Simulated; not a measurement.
# Tuning the hybrid under G0W0: Bi2Te3 (Tellurobismuthite), part 2 of 2

Aim: G0W0 for Bi2Te3 (Tellurobismuthite) as the exact-exchange fraction of the start is raised.

G0W0 on a series of starts, plane waves, PAW. Known limits of the many-body steps: not at the basis limit; model gap, bands may invert with spin-orbit coupling; mesh may overstate the screening; no spin-orbit coupling.

So far. Step 5 (Start PBE with 30 % screened exact exchange): Against the run with 4×4×4 mesh, 706 empty bands, screening to 150 eV, PAW set soft_1 files on PBE with 20 % screened exact exchange, the gap moves by +0.06 eV, while the start moved by +0.16 eV.

## Step 6: Start PBE with 60 % screened exact exchange

This step: G0W0 on PBE, screened, (fraction 0.6, omega 0.2078 1/A), plane waves, PAW; PAW set soft_1.

File input.yaml:

```yaml
crystal:
  lattice:
    - [2.193, 1.2661291403, 10.1656666667]
    - [-2.193, 1.2661291403, 10.1656666667]
    - [0.0, -2.5322582807, 10.1656666667]
  atoms:
    - { symbol: Bi, position: [0.4, 0.4, 0.4] }
    - { symbol: Bi, position: [0.6, 0.6, 0.6] }
    - { symbol: Te, position: [0.0, 0.0, 0.0] }
    - { symbol: Te, position: [0.2095, 0.2095, 0.2095] }
    - { symbol: Te, position: [0.7905, 0.7905, 0.7905] }
kpoints:
  mp_grid: { grid: [4, 4, 4] }
hamiltonian:
  xc:
    exchange: pbe
    correlation: pbe
    exx: { coeff: 0.6, omega: 0.2078 }
  pseudopotentials: { kind: paw, paw: { folder: soft_1 } }
scf:
  occupations: { method: fixed }
gw:
  n_empty_bands: 706
  ecut_chi: 150.0
  qp_bands: [v2, c2]
  qp_kpoints: band_edges
  screening: { model: contour_deformation }
```

The run is started by

```console
$ dft run input.yaml --threads 3 --pin off --max-ram 92160MiB --backend cuda --events-out ev --progress --plain --runs-dir out --devices 1 --max-vram 13GiB
```

Numbers of over 12 decimals in the logs are rounded to 6 here.

Log:

```text
GPUs: using 1 of 1 available (devices: 1).
[...]
GPU FFT provider: cuFFT
GPU libraries: cuBLAS 13.8.2, cuFFT 12.4.0, cuSOLVER 12.3.4
Crystal: 5 atoms, lattice volume = 169.357 Å³
Basis set: ecut = 420 eV, 3345 PW (Γ)
Bands: 47, of which v1, the nominal top of the filled ones, is band 39 counted from 1 (38 counted from 0)
Symmetry: 12 space group operations
[...]
k-points: 13 of 64
[...]
1    40     10.6562    -9.4256    -3.2641   -12.3941  0.8044    10.3616    10.3606  root
     1    41     11.1011    -9.5903    -3.3036   -12.6138  0.7961    10.8219    10.8210  root
[...]
12    38      7.0646   -15.1448     0.4085   -14.8971  0.7951     7.2248     7.2253  root
    12    39      8.2761   -15.0966     0.3740   -14.8691  0.7958     8.4224     8.4227  root
    12    40     10.4305    -9.2272    -3.3671   -12.3095  0.8030    10.1467    10.1458  root
    12    41     10.6690    -9.6533    -3.2254   -12.6474  0.7978    10.4384    10.4378  root
[key lines of the parts left out:]
Free energy (F): -45789.109500 eV
Fermi energy:    8.675548 eV
```

It took 3.4 min on 1 × NVIDIA H100 80GB HBM3 (shared by 6 runs) with 3 threads of AMD EPYC 7R13 (Zen 3), shared host; peak memory 3.4 GiB.

Numbers from this step:

```
bands summed                                 : 745
RPA ε∞ on this mesh (eigenvalues)            : 15.02, 17.87, 17.87
plane waves in the screening matrix          : 729
G0W0 gap on the mesh                         : 0.8527 eV
k of the valence top                         : 0, 0, 0
k of the conduction bottom                   : 0, 0, 0
starting gap on the mesh                     : 1.286 eV
least direct G0W0 gap on the computed points : 0.8527 eV
```

Against the run with 4×4×4 mesh, 706 empty bands, screening to 150 eV, PAW set soft_1 files on PBE with 30 % screened exact exchange, the gap moves by +0.19 eV, while the start moved by +0.56 eV.

## Step 7: Start PBE with 75 % screened exact exchange

This step: G0W0 on PBE, screened, (fraction 0.75, omega 0.2078 1/A), plane waves, PAW; PAW set soft_1.

input.yaml: that of step 6 with these lines changed.

```diff
@@ -17,3 +17,3 @@
     correlation: pbe
-    exx: { coeff: 0.6, omega: 0.2078 }
+    exx: { coeff: 0.75, omega: 0.2078 }
   pseudopotentials: { kind: paw, paw: { folder: soft_1 } }
```

Log:

```text
GPUs: using 1 of 1 available (devices: 1).
[...]
GPU FFT provider: cuFFT
GPU libraries: cuBLAS 13.8.2, cuFFT 12.4.0, cuSOLVER 12.3.4
Crystal: 5 atoms, lattice volume = 169.357 Å³
Basis set: ecut = 420 eV, 3345 PW (Γ)
Bands: 47, of which v1, the nominal top of the filled ones, is band 39 counted from 1 (38 counted from 0)
Symmetry: 12 space group operations
[...]
k-points: 13 of 64
[...]
1    40     10.7711    -9.2595    -3.2677   -12.1714  0.8143    10.4166    10.4154  root
     1    41     11.2053    -9.4585    -3.2801   -12.4086  0.8068    10.8766    10.8754  root
[...]
12    38      6.8878   -15.1910     0.3806   -15.1100  0.8036     7.1863     7.1874  root
    12    39      8.0937   -15.1959     0.4014   -15.1035  0.8060     8.4018     8.4027  root
    12    40     10.5413    -9.0154    -3.3810   -12.0459  0.8136    10.1921    10.1909  root
    12    41     10.7493    -9.5091    -3.2088   -12.4509  0.8086    10.4831    10.4823  root
[key lines of the parts left out:]
Free energy (F): -45801.676432 eV
Fermi energy:    8.485474 eV
```

Elapsed: 5 min, on 1 × NVIDIA H100 80GB HBM3 (shared by 6 runs) with 3 threads; peak memory 3.4 GiB; 7.3 min of CPU time.

Numbers from this step:

- bands summed: 745
- RPA ε∞ on this mesh (eigenvalues): 12.63, 14.90, 14.90
- plane waves in the screening matrix: 729
- G0W0 gap on the mesh: 0.9599 eV
- k of the valence top: 0, 0, 0
- k of the conduction bottom: 0, 0, 0
- starting gap on the mesh: 1.610 eV
- least direct G0W0 gap on the computed points: 0.9599 eV

Against the run with 4×4×4 mesh, 706 empty bands, screening to 150 eV, PAW set soft_1 files on PBE with 60 % screened exact exchange, the gap moves by +0.11 eV, while the start moved by +0.32 eV.

## Step 8: The series

All with 4×4×4 mesh, 706 empty bands, screening to 150 eV, PAW set soft_1 files. The hybrids mix exact exchange into PBE, at short range alone; the row at zero is PBE. Times are wall times on 1 × NVIDIA H100 80GB HBM3 (shared by 6 runs) with 3 threads of AMD EPYC 7R13 (Zen 3), shared host, good to a factor of about two.

| exact-exchange fraction | starting gap (eV) | G0W0 gap (eV) | shift (eV) | mean RPA ε∞ | time |
| --- | --- | --- | --- | --- | --- |
| 0 | 0.30 | 0.50 | +0.20 | 49.40 | 79 s |
| 0.1 | 0.42 | 0.55 | +0.13 | 38.16 | 3 min |
| 0.2 | 0.57 | 0.60 | +0.04 | 31.11 | 3.8 min |
| 0.3 | 0.72 | 0.66 | −0.06 | 26.08 | 3 min |
| 0.6 | 1.29 | 0.85 | −0.43 | 16.92 | 3.4 min |
| 0.75 | 1.61 | 0.96 | −0.65 | 14.14 | 5 min |

How the two edges are built up, in eV (the quasiparticle level is the starting level plus Σx plus Σc less Vxc):

| run | edge | start | Σx | Σc | Vxc | Z | QP |
| --- | --- | --- | --- | --- | --- | --- | --- |
| PBE | valence top | 9.32 | -14.61 | -0.08 | -14.34 | 0.75 | 8.96 |
| PBE | conduction bottom | 9.62 | -10.04 | -2.96 | -12.84 | 0.77 | 9.46 |
| PBE with 75 % screened exact exchange | valence top | 8.49 | -15.01 | 0.24 | -15.05 | 0.81 | 8.76 |
| PBE with 75 % screened exact exchange | conduction bottom | 10.10 | -9.02 | -3.32 | -11.96 | 0.82 | 9.72 |

For a hybrid start, Vxc holds its share of exact exchange.

## Step 9: Results

| Item | Value |
| --- | --- |
| PBE | start 0.30 eV, G0W0 0.50 eV |
| PBE with 10 % screened exact exchange | start 0.42 eV, G0W0 0.55 eV |
| PBE with 20 % screened exact exchange | start 0.57 eV, G0W0 0.60 eV |
| PBE with 30 % screened exact exchange | start 0.72 eV, G0W0 0.66 eV |
| PBE with 60 % screened exact exchange | start 1.29 eV, G0W0 0.85 eV |
| PBE with 75 % screened exact exchange | start 1.61 eV, G0W0 0.96 eV |
| known limits | not at the basis limit; model gap, bands may invert with spin-orbit coupling; mesh may overstate the screening; no spin-orbit coupling |

In words: From 0 to 0.75 the starting gap changes by +1.31 eV and the G0W0 gap by +0.46 eV, while the mean ε∞ goes from 49.40 to 14.14. The correction changes sign near 0.24, where start and G0W0 agree at about 0.63 eV. Against experiment, by G0W0@PBE: the gap of 0.50 eV lies +0.35 eV from the measured 0.15 eV (kind not stated, quoted 2016); the direct gap of 0.50 eV lies +0.33 eV from the measured 175 ± 10 meV (direct, quoted 2023); the gap of 0.50 eV lies +0.36 eV from the measured 0.14 eV (indirect, 300 K, 2024); the gap of 0.50 eV lies +0.37 eV from the measured 130 meV (kind not stated, quoted 2014); the gap of 0.50 eV lies +0.36 eV from the measured 145 meV (indirect, 300 K, on BaF2 (111), 2014). An exciton line or allowed optical edge lies below the quasiparticle gap by the binding energy; a forbidden edge can push the onset above it. The fundamental gap at the top of the series is 0.96 eV. These are gaps on a coarse mesh. The calculation has static nuclei and no excitons; a measured gap holds zero-point and thermal motion, which mostly lowers it. With atoms this heavy the missing spin-orbit coupling can matter too. Bands and cutoff are finite, so the gap is not at the basis limit. The miss can reach some tenths of an eV and take either sign; the mesh is an error of its own. Where an edge is built on 6p states of lead, bismuth or thallium, scalar-relativistic gaps usually stand too wide, by a few tenths to over one eV. With atoms this heavy and so narrow a gap, spin-orbit coupling can invert the bands. These scalar-relativistic gaps are then model values, not to be set against experiment, and a spin-orbit change taken from DFT can't simply be added. For the PBE, PBE with 10 % screened exact exchange, PBE with 20 % screened exact exchange and PBE with 30 % screened exact exchange start: The RPA ε∞ on this mesh reaches over 25; with a narrow direct gap a coarse mesh can overstate it, and the correction is then too small.

[Paths, hosts, dates, memory and timing lines, banners, echoed tables and standing remarks are left out of the program output.]

[Logs are printed without paths, hosts, clocks, repeated set-up lines and the standing remarks that a program may print on its own settings, such as how far it seeks lower states.]

[Runs of the session that timed out or met a known fault of the program may be left out.]

[Cells called generated may have been cut or substituted from an entry of the Crystallography Open Database or the Materials Project.]

[Hosts, paths, dates, database ids (printed as entryN), source tags and the programs' standing remarks are cut or masked in the printed files.]
